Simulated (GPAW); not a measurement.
# How BaF2 (Frankdicksonite) absorbs and reflects light

Aim: the dielectric function of BaF2 (Frankdicksonite), and the optical constants that follow from it.

Program: GPAW 26.7.0. Level of theory: DFT, PBE, plane-wave PAW (GPAW data sets), scalar-relativistic, RPA, optical limit. Results are calculated unless marked as measured.

## 1. Starting point

Symmetry: Fm-3m, No. 225, cubic system. Conventional cell: a = 6.200 Å, b = 6.200 Å, c = 6.200 Å, α = 90.00°, β = 90.00°, γ = 90.00°. Nearest to Ba lie 8 F at 2.68 Å. Nearest to F lie 4 Ba at 2.68 Å. Farther neighbours and most contacts between anions are not listed.

As a file:

```xyz
3
Lattice="0.0000 3.1000 3.1000 3.1000 0.0000 3.1000 3.1000 3.1000 0.0000" Properties=species:S:1:pos:R:3 pbc="T T T"
Ba    0.0000    0.0000    0.0000
F     4.6501    4.6501    4.6501
F     1.5500    1.5500    1.5500
```

## 2. Dielectric function, RPA

Local fields let the induced charge screen the field inside the cell, which as a rule lowers ε, most along directions where the density is uneven.

The input, df.py:

```python
from gpaw.response.df import DielectricFunction

df = DielectricFunction('full.gpw', frequencies={'type': 'nonlinear', 'domega0': 0.03, 'omega2': 8},
                        ecut=50,
                        eta=0.12,
                        nbands=46,
                        txt='df.txt')
for direction in ['x']:
    df.get_dielectric_function(xc='RPA', direction=direction, filename=f'df_{direction}.csv')
```

Command:

```bash
> OMP_NUM_THREADS=1 python df.py
```

The log of the run:

```text
Using integrator: PointIntegrator
NonLinearFrequencyDescriptor(from 0.000 to 63.145 eV, 494 points)
Nonperiodic BCs:  [False False False]
Using integrator: PointIntegrator
NonLinearFrequencyDescriptor(from 0.000 to 63.145 eV, 494 points)
Nonperiodic BCs:  [False False False]

Calculating chi0 body with:
    Ground state adapter containing:
    Number of spins: 1
    Number of kpoints: 512
    Number of irreducible kpoints: 29
    Number of completely occupied states: 12
    Number of partially occupied states: 12

    Linear response parametrization:
    q_c: [0.0, 0.0, 0.0]
    Number of frequency points: 494
    Planewave cutoff: 50.0
    Number of bands: 46
    Number of planewaves: 59
    Broadening (eta): 0.12

Integrating chi0 body.

Symmetries of q_c:
    Direct symmetries (Uq -> q): 48
    Indirect symmetries (TUq -> q): 0
In total 48 allowed symmetries.

29 groups of equivalent kpoints. 94.3359375% reduction.

Integral kind: spectral function

Calculating chi0 optical extensions with:
    Ground state adapter containing:
    Number of spins: 1
    Number of kpoints: 512
    Number of irreducible kpoints: 29
    Number of completely occupied states: 12
    Number of partially occupied states: 12

    Linear response parametrization:
    Number of frequency points: 494
    Planewave cutoff: 50.0
    Number of bands: 46
    Number of planewaves: 59
    Broadening (eta): 0.12
Integrating chi0 head and wings.

Symmetries of q_c:
    Direct symmetries (Uq -> q): 48
    Indirect symmetries (TUq -> q): 0
In total 48 allowed symmetries.

29 groups of equivalent kpoints. 94.3359375% reduction.

Integral kind: spectral function wings
```

Elapsed: 11 s, on 1 thread of Arm Neoverse V1, shared host; peak memory 0.3 GiB.

Read-outs, printed or worked out from the files:

| Property | Result |
| --- | --- |
| electronic dielectric constant ε∞, mean over x, y and z (by symmetry where fewer were run) | 2.251 |
| main peak of Im epsilon, first axis | 9.800 eV |

Some rows of df_x.csv (energy; Re and Im without local fields; Re and Im with them):

```text
0.000000, 2.473692, 0.000000, 2.250705, 0.000000
0.429336, 2.475491, 0.001008, 2.252239, 0.000859
0.878195, 2.481260, 0.002084, 2.257159, 0.001778
1.347938, 2.491699, 0.003263, 2.266067, 0.002786
1.840057, 2.507756, 0.004591, 2.279781, 0.003924
2.356191, 2.530748, 0.006138, 2.299447, 0.005254
2.898142, 2.562558, 0.008009, 2.326706, 0.006871
3.467895, 2.605977, 0.010379, 2.364007, 0.008930
4.067647, 2.665369, 0.013556, 2.415205, 0.011709
4.699832, 2.748070, 0.018157, 2.486816, 0.015764
5.367152, 2.867868, 0.025637, 2.591186, 0.022416
6.072622, 3.056519, 0.040870, 2.757008, 0.036127
6.819608, 3.423774, 0.134622, 3.084432, 0.122873
7.611886, 3.845241, 0.501991, 3.447567, 0.457306
8.453705, 3.979488, 1.130056, 3.537953, 1.018933
9.349861, 4.801661, 2.975257, 4.365191, 2.804515
10.305790, 1.844012, 3.357151, 1.574143, 2.943929
11.327680, 1.285216, 1.675688, 1.036309, 1.515667
12.422601, 0.515727, 1.414225, 0.235936, 1.389864
13.598673, 1.627145, 0.351915, 1.109439, 0.318995
```

The Im ε, E ∥ x has structure finer than the step of the table below, so its rows give means over 0.25 eV, whole bins alone (the curve runs from 0 to 14.0 eV). Peaks (eV: height): 9.820: 3.99, 11.944: 2.49.

Values under the direct gap are tails of Lorentzian lines. Table of Im ε, E ∥ x by photon energy; means over each step:

```csv
photon energy (eV),"Im ε, E ∥ x"
0.25,5.0e-4
0.50,0.00100
0.75,0.00151
1.00,0.00204
1.25,0.00257
1.50,0.00313
1.75,0.00371
2.00,0.00432
2.25,0.00497
2.50,0.00566
2.75,0.00641
3.00,0.00721
3.25,0.00809
3.50,0.00907
3.75,0.0101
4.00,0.0114
4.25,0.0127
4.50,0.0143
4.75,0.0162
5.00,0.0184
5.25,0.0210
5.50,0.0243
5.75,0.0285
6.00,0.0342
6.25,0.0427
6.50,0.0579
6.75,0.101
7.00,0.180
7.25,0.410
7.50,0.392
7.75,0.628
8.00,0.840
8.25,0.902
8.50,1.00
8.75,1.21
9.00,1.59
9.25,2.14
9.50,3.16
9.75,3.80
10.00,3.34
10.25,3.01
10.50,3.05
10.75,2.63
11.00,1.95
11.25,1.60
11.50,1.60
11.75,2.22
12.00,2.34
12.25,1.67
12.50,1.29
12.75,0.946
13.00,0.567
13.25,0.493
13.50,0.350
13.75,0.389
```

The Re ε, E ∥ x by photon energy:

photon energy (eV), Re ε, E ∥ x and a bar:
```
      0.0       2.25 #################
      0.5       2.25 #################
      1.0       2.26 #################
      1.5       2.27 #################
      2.0       2.29 #################
      2.5       2.31 #################
      3.0       2.33 ##################
      3.5       2.37 ##################
      4.0       2.41 ##################
      4.5       2.46 ###################
      5.0       2.53 ###################
      5.5       2.62 ####################
      6.0       2.74 #####################
      6.5       2.91 #######################
      7.0       3.20 #########################
      7.5       3.32 ##########################
      8.0       3.39 ###########################
      8.5       3.53 ############################
      9.0       3.80 ##############################
      9.5       3.65 #############################
     10.0       1.79 #############
     10.5       1.40 ##########
     11.0       0.66 ####
     11.5       1.33 #########
     12.0       0.52 ##
     12.5       0.22 
     13.0       0.48 ##
     13.5       0.97 ######
```

Values under the direct gap are tails of Lorentzian lines. Table of loss function −Im 1/ε at q → 0, E ∥ x by energy loss; read off at these points:

```csv
energy loss (eV),"loss function −Im 1/ε at q → 0, E ∥ x"
0.250,9.8e-5
0.500,2.0e-4
0.750,3.0e-4
1.000,4.0e-4
1.250,5.0e-4
1.500,6.1e-4
1.750,7.2e-4
2.000,8.3e-4
2.250,9.4e-4
2.500,0.00106
2.750,0.00119
3.000,0.00132
3.250,0.00147
3.500,0.00162
3.750,0.00178
4.000,0.00196
4.250,0.00215
4.500,0.00236
4.750,0.00260
5.000,0.00287
5.250,0.00318
5.500,0.00354
5.750,0.00398
6.000,0.00455
6.250,0.00535
6.500,0.00669
6.750,0.0106
7.000,0.0160
7.250,0.0414
7.500,0.0321
7.750,0.0475
8.000,0.0691
8.250,0.0690
8.500,0.0763
8.750,0.0694
9.000,0.0946
9.250,0.0858
9.500,0.135
9.750,0.163
10.000,0.236
10.250,0.262
10.500,0.268
10.750,0.366
11.000,0.464
11.177,0.489
11.250,0.481
11.500,0.371
11.750,0.316
12.000,0.399
12.250,0.619
12.500,0.748
12.750,0.979
12.916,1.24
13.000,1.05
13.250,0.642
13.500,0.320
13.750,0.197
```

The reflectivity at normal incidence, E ∥ x has structure finer than the step of the table below, so its rows give means over 0.25 eV, whole bins alone (the curve runs from 0 to 14.0 eV). Peaks (eV: height): 9.820: 20.1, 10.663: 19.1, 12.102: 18.4.

The reflectivity at normal incidence, E ∥ x by photon energy; means over each step:

photon energy (eV), reflectivity at normal incidence, E ∥ x (%) and a bar:
```
     0.25        4.0 #####
     0.50        4.0 #####
     0.75        4.0 #####
     1.00        4.0 #####
     1.25        4.1 #####
     1.50        4.1 #####
     1.75        4.1 #####
     2.00        4.2 #####
     2.25        4.2 #####
     2.50        4.2 #####
     2.75        4.3 ######
     3.00        4.4 ######
     3.25        4.4 ######
     3.50        4.5 ######
     3.75        4.6 ######
     4.00        4.7 ######
     4.25        4.8 ######
     4.50        4.9 #######
     4.75        5.0 #######
     5.00        5.2 #######
     5.25        5.4 #######
     5.50        5.6 ########
     5.75        5.8 ########
     6.00        6.1 ########
     6.25        6.4 #########
     6.50        6.8 ##########
     6.75        7.4 ###########
     7.00        8.1 ############
     7.25        8.5 ############
     7.50        8.7 #############
     7.75        9.7 ##############
     8.00        9.7 ##############
     8.25       10.0 ###############
     8.50       10.4 ###############
     8.75       11.9 ##################
     9.00       12.7 ###################
     9.25       15.3 #######################
     9.50       17.4 ###########################
     9.75       19.4 ##############################
    10.00       17.8 ###########################
    10.25       16.4 #########################
    10.50       17.4 ###########################
    10.75       17.9 ############################
    11.00       13.5 ####################
    11.25        9.6 ##############
    11.50        8.2 ############
    11.75       12.3 ###################
    12.00       17.1 ##########################
    12.25       16.7 ##########################
    12.50       13.7 #####################
    12.75       11.8 ##################
    13.00        5.8 ########
    13.25        2.3 ##
    13.50        0.9 
    13.75        1.2 #
```

Table of refractive index n and extinction k by photon energy:

```csv
photon energy (eV),n,k
0.0,1.50,0
0.5,1.50,3.3e-4
1.0,1.50,6.8e-4
1.5,1.51,0.00104
2.0,1.51,0.00143
2.5,1.52,0.00186
3.0,1.53,0.00236
3.5,1.54,0.00294
4.0,1.55,0.00366
4.5,1.57,0.00456
5.0,1.59,0.00577
5.5,1.62,0.00749
6.0,1.65,0.0103
6.5,1.71,0.0166
7.0,1.79,0.0460
7.5,1.83,0.0982
8.0,1.86,0.227
8.5,1.90,0.272
9.0,1.99,0.405
9.5,2.06,0.766
10.0,1.66,0.974
10.5,1.55,0.998
11.0,1.16,0.831
11.5,1.30,0.598
12.0,1.22,0.983
12.5,0.878,0.740
13.0,0.768,0.336
13.5,1.00,0.169
```

At chosen wavelengths:

```csv
wavelength (nm),n,k,R (%),1/α
1550,1.50,0.001,4.0,229 µm
1064,1.50,0.001,4.1,107 µm
532,1.52,0.002,4.2,25 µm
450,1.52,0.002,4.3,17 µm
405,1.53,0.002,4.4,13 µm
365,1.54,0.003,4.5,10 µm
193,1.70,0.015,6.7,1.0 µm
```

Below the direct gap, k and the depth come from the tails of the Lorentzian lines, not from transitions.

## 3. Summary of results

```
electronic dielectric constant ε∞, mean over x, y and z (by symmetry where fewer were run) (RPA) : 2.25
main peak of Im epsilon, first axis                                                              : 9.80 eV
```

In words: At this level (PBE, RPA) BaF2 has ε∞ = 2.25 and n = 1.50 at 1550 nm, and Im ε peaks at 9.8 eV. Local fields change the static value along x from 2.47 to 2.25 (-9 %). Distinct maxima of Im ε, read by a parabola through the highest points, lie at 9.80 eV (4.0), 10.56 eV (3.2) and 11.91 eV (2.5). Excitons and phonon-assisted transitions are missing; PBE gaps are as a rule too small, which pulls the onset down and ε∞ up. Spin-orbit coupling is left out although heavy atoms are present. The sum runs over mesh points, so small or evenly spaced maxima can still be ripples of the mesh. In this version of GPAW the matrix elements of the optical limit are incomplete, which can lower ε − 1 by up to a tenth where first-row anions or d states rule, and shift it by more in d metals.

[Machine, clock and banner lines and Python warnings are left out of the logs.]

[Logs are printed without paths, hosts, clocks, repeated set-up lines and the standing remarks that a program may print on its own settings, such as how far it seeks lower states.]

[Hosts, paths, dates, database ids (printed as entryN), source tags and the programs' standing remarks are cut or masked in the printed files.]
